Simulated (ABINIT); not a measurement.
**A GW run on LiTaO3 (R3c) in ABINIT, with inputs changed**

A base run on LiTaO3 (R3c), then changed inputs.

Program: ABINIT 10.8.3. Level of theory: LDA and many-body steps on it, plane waves. Results are calculated unless marked as measured.

### 1. The starting structure

It takes space group R3c (No. 161, trigonal). Conventional cell: a = 5.154 Å, b = 5.154 Å, c = 13.783 Å, α = 90.00°, β = 90.00°, γ = 120.00°. Li has 6 O at 2.04 to 2.31 Å nearest. Ta has 6 O at 1.91 to 2.07 Å nearest. Nearest to O lie 2 Ta at 1.91 to 2.07 Å and 2 Li at 2.04 to 2.31 Å. Farther neighbours and most contacts between anions are not listed.

Structure file:

```cif
data_structure
_symmetry_space_group_name_H-M 'P 1'
_symmetry_Int_Tables_number 1
_cell_length_a 5.4738
_cell_length_b 5.4738
_cell_length_c 5.4738
_cell_angle_alpha 56.171
_cell_angle_beta 56.171
_cell_angle_gamma 56.171
_cell_volume 105.69
loop_
_atom_site_label
_atom_site_type_symbol
_atom_site_fract_x
_atom_site_fract_y
_atom_site_fract_z
_atom_site_occupancy
Li1 Li 0.28080 0.28080 0.28080 1
Li2 Li 0.78080 0.78080 0.78080 1
Ta3 Ta 0.00090 0.00090 0.00090 1
Ta4 Ta 0.50090 0.50090 0.50090 1
O5 O 0.11927 0.36370 0.72643 1
O6 O 0.72643 0.11927 0.36370 1
O7 O 0.36370 0.72643 0.11927 1
O8 O 0.22643 0.86370 0.61927 1
O9 O 0.86370 0.61927 0.22643 1
O10 O 0.61927 0.22643 0.86370 1
```

The cell and positions come from the Crystallography Open Database and are kept as given unless a step says otherwise. Spin-orbit coupling is left out unless a step names it.

### 2. Screening, 2×2×2 mesh, 69 bands, screening to 87.1 eV

This step: ABINIT 10.8.3; RPA screening on LDA, plane waves, norm-conserving pseudopotentials.

The RPA dielectric matrix is built and inverted for each q.

Contents of run.abi:

```
acell 3*1.0 Angstrom
rprim 
  2.576999999999 1.487831643701 4.594333333300
  -2.576999999999 1.487831643701 4.594333333300
  -0.000000000000 -2.975663287402 4.594333333300
ntypat 3
znucl 3 73 8
natom 10
typat 1 1 2 2 3 3 3 3 3 3
xred 
  0.280800000000 0.280800000000 0.280800000000
  0.780800000000 0.780800000000 0.780800000000
  0.000900000000 0.000900000000 0.000900000000
  0.500900000000 0.500900000000 0.500900000000
  0.119270000000 0.363700000000 0.726430000000
  0.726430000000 0.119270000000 0.363700000000
  0.363700000000 0.726430000000 0.119270000000
  0.226430000000 0.863700000000 0.619270000000
  0.863700000000 0.619270000000 0.226430000000
  0.619270000000 0.226430000000 0.863700000000
pp_dirpath "pseudos"
pseudos "Li.upf, Ta.upf, O.upf"
ecut 36
ngkpt 2 2 2
nshiftk 1
shiftk 0 0 0
kptopt 1
chksymbreak 0
istwfk *1
occopt 1
irdwfk 1
optdriver 3
nband 69
ecuteps 3.2
inclvkb 2
awtr 1
symchi 1
indata_prefix "in"
outdata_prefix "out"
tmpdata_prefix "tmp"
```

The run is started by

```
$ OMP_NUM_THREADS=1 mpirun -n 4 abinit run.abi > log
```

The log of the run:

```text
.Version 10.8.3 of ABINIT. v10.8.2 released Aug 2026.

 Symmetries : space group R3 c (#161); Bravais hR (rhombohedral)
[... echo of the input left out ...]
== DATASET  1 ==================================================================
-   mpi_nproc: 4, omp_nthreads: 1 (-1 if OMP is not activated)

--- !DatasetInfo
iteration_state: {dtset: 1, }
dimensions: {natom: 10, nkpt: 4, mband: 69, nsppol: 1, nspinor: 1, nspden: 1, mpw: 7372, }
cutoff_energies: {ecut:  36.0, pawecutdg:  -1.0, }
electrons: {nelect:   6.80000000E+01, charge:   0.00000000E+00, occopt:   1.00000000E+00, tsmear:   1.00000000E-02, }

 SCREENING: Calculation of the susceptibility and dielectric matrices

 Based on a program developped by R.W. Godby, V. Olevano, G. Onida, and L. Reining.
 Incorporated in ABINIT by V. Olevano, G.-M. Rignanese, and M. Torrent.
.Using double precision arithmetic ; gwpc =  8

[... cell and pseudopotentials left out ...]
--------------------------------------------------------------------------------

 ==== K-mesh for the wavefunctions ====
 Number of points in the irreducible wedge :     4
[... list of points left out ...]
 Together with  6 symmetry operations and time-reversal symmetry
 yields     8 points in the full Brillouin Zone.

 ==== Q-mesh for the screening function ====
 Number of points in the irreducible wedge :     4
[... list of points left out ...]
 Together with  6 symmetry operations and time-reversal symmetry
 yields     8 points in the full Brillouin Zone.

 setmesh: FFT mesh size selected  =    40x   40x   40
          total number of points  =        64000

 vcoul_init : cutoff-mode = AUXILIARY_FUNCTION
 q-points for optical limit:   1
     1)      0.000010    0.000020    0.000030

- screening: taking advantage of time-reversal symmetry
- Maximum band index for partially occupied states nbvw = 34
- Remaining bands to be divided among processors   nbcw = 35
- Number of bands treated by each node ~8

 Number of electrons calculated from density =   68.0000; Expected =   68.0000
 average of density, n =  0.095339
 r_s =    1.3579
 omega_plasma =   29.7845 [eV]

 calculating chi0 at frequencies [eV] :
  1    0.000000E+00    0.000000E+00
  2    0.000000E+00    2.978453E+01

--------------------------------------------------------------------------------
  q-point number  1        q = ( 0.000000, 0.000000, 0.000000) [r.l.u.]
--------------------------------------------------------------------------------
[... chi0 elements left out ...]
 For q-point:  0.000010 0.000020 0.000030
  dielectric constant =   5.2263
  dielectric constant without local fields =   5.5712

  Average fulfillment of the sum rule on Im[epsilon] for q-point    1 :     29.10  [%]
[... wings left out ...]
  q-point number  2        q = ( 0.500000, 0.000000, 0.000000) [r.l.u.]
--------------------------------------------------------------------------------
[... chi0 elements left out ...]
  Average fulfillment of the sum rule on Im[epsilon] for q-point    2 :     38.80  [%]

 [... 2 further q-points ...]
```

Run time: 21 s. Hardware: 4 MPI ranks of Arm Neoverse V1, shared host; peak memory 1.5 GiB; 82 s of CPU time.

Numbers from this step:

```
ε∞ with local fields, on this mesh, along the program's q direction : 5.226
the same without local fields                                       : 5.571
plasma frequency                                                    : 29.78 eV
plane waves in the screening matrix                                 : 193
```

Local fields lower ε∞ by 6 %. On a Γ-centred mesh this coarse the value itself is usually too large, while a short band sum pulls it down.

### 3. Base

The self-energy is evaluated for the states that the input lists, and the levels follow from it, in one-shot runs by the linearised quasiparticle equation.

This step: G0W0 on LDA, plane waves, norm-conserving pseudopotentials.

run.abi: that of step 2 with these lines changed.

```diff
@@ -31,8 +31,15 @@
 irdwfk 1
-optdriver 3
+optdriver 4
 nband 69
+gwcalctyp 0
+ecutsigx 36
+symsigma 1
+nkptgw 1
+kptgw 
+  0.0000000000 0.0000000000 0.0000000000
+bdgw 
+  33 36
 ecuteps 3.2
-inclvkb 2
-awtr 1
-symchi 1
+irdscr 1
+ppmodel 1
 indata_prefix "in"
```

The log of the run:

```text
.Version 10.8.3 of ABINIT. v10.8.2 released Aug 2026.

 Symmetries : space group R3 c (#161); Bravais hR (rhombohedral)
[... echo of the input left out ...]
== DATASET  1 ==================================================================
-   mpi_nproc: 4, omp_nthreads: 1 (-1 if OMP is not activated)

--- !DatasetInfo
iteration_state: {dtset: 1, }
dimensions: {natom: 10, nkpt: 4, mband: 69, nsppol: 1, nspinor: 1, nspden: 1, mpw: 7372, }
cutoff_energies: {ecut:  36.0, pawecutdg:  -1.0, }
electrons: {nelect:   6.80000000E+01, charge:   0.00000000E+00, occopt:   1.00000000E+00, tsmear:   1.00000000E-02, }

 SIGMA: Calculation of the GW corrections

 Based on a program developped by R.W. Godby, V. Olevano, G. Onida, and L. Reining.
 Incorporated in ABINIT by V. Olevano, G.-M. Rignanese, and M. Torrent.
.Using double precision arithmetic ; gwpc =  8

[... cell and pseudopotentials left out ...]
--------------------------------------------------------------------------------

 ==== K-mesh for the wavefunctions ====
 Number of points in the irreducible wedge :     4
[... list of points left out ...]
 Together with  6 symmetry operations and time-reversal symmetry
 yields     8 points in the full Brillouin Zone.

 ==== Q-mesh for screening function ====
 Number of points in the irreducible wedge :     4
[... list of points left out ...]
 Together with  6 symmetry operations and time-reversal symmetry
 yields     8 points in the full Brillouin Zone.

 vcoul_init : cutoff-mode = AUXILIARY_FUNCTION
 q-points for optical limit:   1
     1)      0.000010    0.000020    0.000030
 setmesh: FFT mesh size selected  =    60x   60x   60
          total number of points  =       216000

 Number of electrons calculated from density =   68.0000; Expected =   68.0000
 average of density, n =  0.095339
 r_s =    1.3579
 omega_plasma =   29.7845 [eV]

 === KS Band Gaps ===
  >>>> For spin  1
   Minimum direct gap =   3.8169 [eV], located at k-point      :   0.0000  0.0000  0.0000
   Fundamental gap    =   3.8169 [eV], Top of valence bands at :   0.0000  0.0000  0.0000
                                       Bottom of conduction at :   0.0000  0.0000  0.0000
 SIGMA fundamental parameters:
 PLASMON POLE MODEL  1
 number of plane-waves for SigmaX                 7325
 number of plane-waves for SigmaC and W            193
 number of plane-waves for wavefunctions          7325
 number of bands                                    69
 number of independent spin polarizations            1
 number of spinorial components                      1
 number of k-points in IBZ                           4
 number of q-points in IBZ                           4
 number of symmetry operations                       6
 number of k-points in BZ                            8
 number of q-points in BZ                            8
 number of frequencies for dSigma/dE                 9
 frequency step for dSigma/dE [eV]                0.25
 number of omega for Sigma on real axis              0
 max omega for Sigma on real axis  [eV]           0.00
 zcut for avoiding poles [eV]                     0.10

 EPSILON^-1 parameters (SCR file):
 dimension of the eps^-1 matrix on file            193
 dimension of the eps^-1 matrix used               193
 number of plane-waves for wavefunctions          7325
 number of bands                                    69
 number of q-points in IBZ                           4
 number of frequencies                               2
 number of real frequencies                          1
 number of imag frequencies                          1

 matrix elements of self-energy operator (all in [eV])

 Perturbative Calculation

--- !SelfEnergy_ee
iteration_state: {dtset: 1, }
kpoint     : [   0.000,    0.000,    0.000, ]
spin       : 1
KS_gap     :    3.817
QP_gap     :    6.139
Delta_QP_KS:    2.323
data: !SigmaeeData |
     Band     E0 <VxcDFT>   SigX SigC(E0)      Z dSigC/dE  Sig(E)    E-E0       E
       33   3.889 -19.702 -24.396   5.066   0.780  -0.282 -19.412   0.289   4.178
       34   3.889 -19.702 -24.396   5.066   0.780  -0.282 -19.412   0.289   4.178
       35   7.706 -15.956  -9.774  -3.050   0.834  -0.199 -13.344   2.612  10.318
       36   7.706 -15.956  -9.774  -3.050   0.834  -0.199 -13.344   2.612  10.318

== END DATASET(S) ==============================================================
================================================================================

 -outvars: echo values of variables after computation  --------
           etotal      0.0000000000E+00
            nband          69
             nkpt           4
          spgroup         161
 [... the other variables as echoed above ...]

 Calculation completed.
```

Elapsed: 4.4 s, on 4 MPI ranks; peak memory 0.83 GiB.

This step gave:

- G0W0 gap on the points computed: 6.14 eV
- starting gap on the mesh: 3.817 eV
- k of the valence top: 0, 0, 0
- k of the conduction bottom: 0, 0, 0
- Z at the valence top: 0.78
- Z at the conduction bottom: 0.834
- least direct G0W0 gap on the computed points: 6.14 eV

The gap on the mesh goes from 3.82 eV to 6.14 eV, a correction of +2.32 eV.

### 4. Scissors in G

run.abi: that of step 3 with these lines changed.

```diff
@@ -44,2 +44,3 @@
 ppmodel 1
+mbpt_sciss 0.5 eV
 indata_prefix "in"
```

The log of the run:

```text
.Version 10.8.3 of ABINIT. v10.8.2 released Aug 2026.

 Symmetries : space group R3 c (#161); Bravais hR (rhombohedral)
[... echo of the input left out ...]
== DATASET  1 ==================================================================
-   mpi_nproc: 4, omp_nthreads: 1 (-1 if OMP is not activated)

--- !DatasetInfo
iteration_state: {dtset: 1, }
dimensions: {natom: 10, nkpt: 4, mband: 69, nsppol: 1, nspinor: 1, nspden: 1, mpw: 7372, }
cutoff_energies: {ecut:  36.0, pawecutdg:  -1.0, }
electrons: {nelect:   6.80000000E+01, charge:   0.00000000E+00, occopt:   1.00000000E+00, tsmear:   1.00000000E-02, }

 SIGMA: Calculation of the GW corrections

 Based on a program developped by R.W. Godby, V. Olevano, G. Onida, and L. Reining.
 Incorporated in ABINIT by V. Olevano, G.-M. Rignanese, and M. Torrent.
.Using double precision arithmetic ; gwpc =  8

[... cell and pseudopotentials left out ...]
--------------------------------------------------------------------------------

 ==== K-mesh for the wavefunctions ====
 Number of points in the irreducible wedge :     4
[... list of points left out ...]
 Together with  6 symmetry operations and time-reversal symmetry
 yields     8 points in the full Brillouin Zone.

 ==== Q-mesh for screening function ====
 Number of points in the irreducible wedge :     4
[... list of points left out ...]
 Together with  6 symmetry operations and time-reversal symmetry
 yields     8 points in the full Brillouin Zone.

 vcoul_init : cutoff-mode = AUXILIARY_FUNCTION
 q-points for optical limit:   1
     1)      0.000010    0.000020    0.000030
 setmesh: FFT mesh size selected  =    60x   60x   60
          total number of points  =       216000

 Number of electrons calculated from density =   68.0000; Expected =   68.0000
[...]
number of q-points in IBZ                           4
 number of symmetry operations                       6
 number of k-points in BZ                            8
 number of q-points in BZ                            8
 number of frequencies for dSigma/dE                 9
 frequency step for dSigma/dE [eV]                0.25
 number of omega for Sigma on real axis              0
 max omega for Sigma on real axis  [eV]           0.00
 zcut for avoiding poles [eV]                     0.10
 scissor energy [eV]                              0.50

 EPSILON^-1 parameters (SCR file):
 dimension of the eps^-1 matrix on file            193
 dimension of the eps^-1 matrix used               193
 number of plane-waves for wavefunctions          7325
 number of bands                                    69
 number of q-points in IBZ                           4
 number of frequencies                               2
 number of real frequencies                          1
 number of imag frequencies                          1

 matrix elements of self-energy operator (all in [eV])

 Perturbative Calculation

--- !SelfEnergy_ee
iteration_state: {dtset: 1, }
kpoint     : [   0.000,    0.000,    0.000, ]
spin       : 1
KS_gap     :    3.817
QP_gap     :    6.199
Delta_QP_KS:    2.383
data: !SigmaeeData |
     Band     E0 <VxcDFT>   SigX SigC(E0)      Z dSigC/dE  Sig(E)    E-E0       E
       33   3.889 -19.702 -24.396   5.081   0.780  -0.282 -19.400   0.301   4.190
       34   3.889 -19.702 -24.396   5.081   0.780  -0.282 -19.400   0.301   4.190
       35   7.706 -15.956  -9.774  -3.065   0.835  -0.198 -13.271   2.684  10.390
       36   7.706 -15.956  -9.774  -3.065   0.835  -0.198 -13.271   2.684  10.390

== END DATASET(S) ==============================================================
================================================================================

 -outvars: echo values of variables after computation  --------
           etotal      0.0000000000E+00
            nband          69
             nkpt           4
          spgroup         161
 [... the other variables as echoed above ...]

 Calculation completed.
```

Run time: 4.4 s. Hardware: 4 MPI ranks; peak memory 0.83 GiB.

This step gave:

- G0W0 gap on the points computed: 6.2 eV
- starting gap on the mesh: 3.817 eV
- k of the valence top: 0, 0, 0
- k of the conduction bottom: 0, 0, 0
- Z at the valence top: 0.78
- Z at the conduction bottom: 0.835
- least direct G0W0 gap on the computed points: 6.2 eV

### 5. Fewer bands in the self-energy

run.abi: that of step 4 with these lines changed.

```diff
@@ -32,3 +32,3 @@
 optdriver 4
-nband 69
+nband 54
 gwcalctyp 0
@@ -44,3 +44,2 @@
 ppmodel 1
-mbpt_sciss 0.5 eV
 indata_prefix "in"
```

The log of the run:

```text
.Version 10.8.3 of ABINIT. v10.8.2 released Aug 2026.

 Symmetries : space group R3 c (#161); Bravais hR (rhombohedral)
[... echo of the input left out ...]
== DATASET  1 ==================================================================
-   mpi_nproc: 4, omp_nthreads: 1 (-1 if OMP is not activated)

--- !DatasetInfo
iteration_state: {dtset: 1, }
dimensions: {natom: 10, nkpt: 4, mband: 54, nsppol: 1, nspinor: 1, nspden: 1, mpw: 7372, }
cutoff_energies: {ecut:  36.0, pawecutdg:  -1.0, }
electrons: {nelect:   6.80000000E+01, charge:   0.00000000E+00, occopt:   1.00000000E+00, tsmear:   1.00000000E-02, }

 SIGMA: Calculation of the GW corrections

 Based on a program developped by R.W. Godby, V. Olevano, G. Onida, and L. Reining.
 Incorporated in ABINIT by V. Olevano, G.-M. Rignanese, and M. Torrent.
.Using double precision arithmetic ; gwpc =  8

[... cell and pseudopotentials left out ...]
--------------------------------------------------------------------------------

 ==== K-mesh for the wavefunctions ====
 Number of points in the irreducible wedge :     4
[... list of points left out ...]
 Together with  6 symmetry operations and time-reversal symmetry
 yields     8 points in the full Brillouin Zone.

 ==== Q-mesh for screening function ====
 Number of points in the irreducible wedge :     4
[... list of points left out ...]
 Together with  6 symmetry operations and time-reversal symmetry
 yields     8 points in the full Brillouin Zone.

 vcoul_init : cutoff-mode = AUXILIARY_FUNCTION
 q-points for optical limit:   1
     1)      0.000010    0.000020    0.000030
 setmesh: FFT mesh size selected  =    60x   60x   60
          total number of points  =       216000

 Number of electrons calculated from density =   68.0000; Expected =   68.0000
[...]
number of k-points in IBZ                           4
 number of q-points in IBZ                           4
 number of symmetry operations                       6
 number of k-points in BZ                            8
 number of q-points in BZ                            8
 number of frequencies for dSigma/dE                 9
 frequency step for dSigma/dE [eV]                0.25
 number of omega for Sigma on real axis              0
 max omega for Sigma on real axis  [eV]           0.00
 zcut for avoiding poles [eV]                     0.10

 EPSILON^-1 parameters (SCR file):
 dimension of the eps^-1 matrix on file            193
 dimension of the eps^-1 matrix used               193
 number of plane-waves for wavefunctions          7325
 number of bands                                    69
 number of q-points in IBZ                           4
 number of frequencies                               2
 number of real frequencies                          1
 number of imag frequencies                          1

 matrix elements of self-energy operator (all in [eV])

 Perturbative Calculation

--- !SelfEnergy_ee
iteration_state: {dtset: 1, }
kpoint     : [   0.000,    0.000,    0.000, ]
spin       : 1
KS_gap     :    3.817
QP_gap     :    6.220
Delta_QP_KS:    2.403
data: !SigmaeeData |
     Band     E0 <VxcDFT>   SigX SigC(E0)      Z dSigC/dE  Sig(E)    E-E0       E
       33   3.889 -19.702 -24.396   5.271   0.783  -0.278 -19.250   0.452   4.340
       34   3.889 -19.702 -24.396   5.271   0.783  -0.278 -19.250   0.452   4.340
       35   7.706 -15.956  -9.774  -2.778   0.839  -0.192 -13.101   2.854  10.560
       36   7.706 -15.956  -9.774  -2.778   0.839  -0.192 -13.101   2.854  10.560

== END DATASET(S) ==============================================================
================================================================================

 -outvars: echo values of variables after computation  --------
           etotal      0.0000000000E+00
            nband          54
             nkpt           4
          spgroup         161
 [... the other variables as echoed above ...]

 Calculation completed.
```

Elapsed: 4.2 s, on 4 MPI ranks; peak memory 0.82 GiB; 16 s of CPU time.

This step gave:

- G0W0 gap on the points computed: 6.220 eV
- starting gap on the mesh: 3.817 eV
- k of the valence top: 0, 0, 0
- k of the conduction bottom: 0, 0, 0
- Z at the valence top: 0.783
- Z at the conduction bottom: 0.839
- least direct G0W0 gap on the computed points: 6.220 eV

(Part 1 of 2 ends here.)

[Paths, hosts, dates, memory and timing lines, banners, echoed tables and standing remarks are left out of the program output.]

[Logs are printed without paths, hosts, clocks, repeated set-up lines and the standing remarks that a program may print on its own settings, such as how far it seeks lower states.]

[Runs of the session that timed out or met a known fault of the program may be left out.]

[Hosts, paths, dates, database ids (printed as entryN), source tags and the programs' standing remarks are cut or masked in the printed files.]

[G0W0 gaps are taken among the corrected bands and points alone; a level outside them can change the order at an edge.]

[Where the unnamed code stands beside ABINIT at settings called matched, ABINIT's density can come from a denser mesh and the files from another edition; pairs whose starting gaps differed by over 0.03 eV were left out, so agreement reads better than it is.]
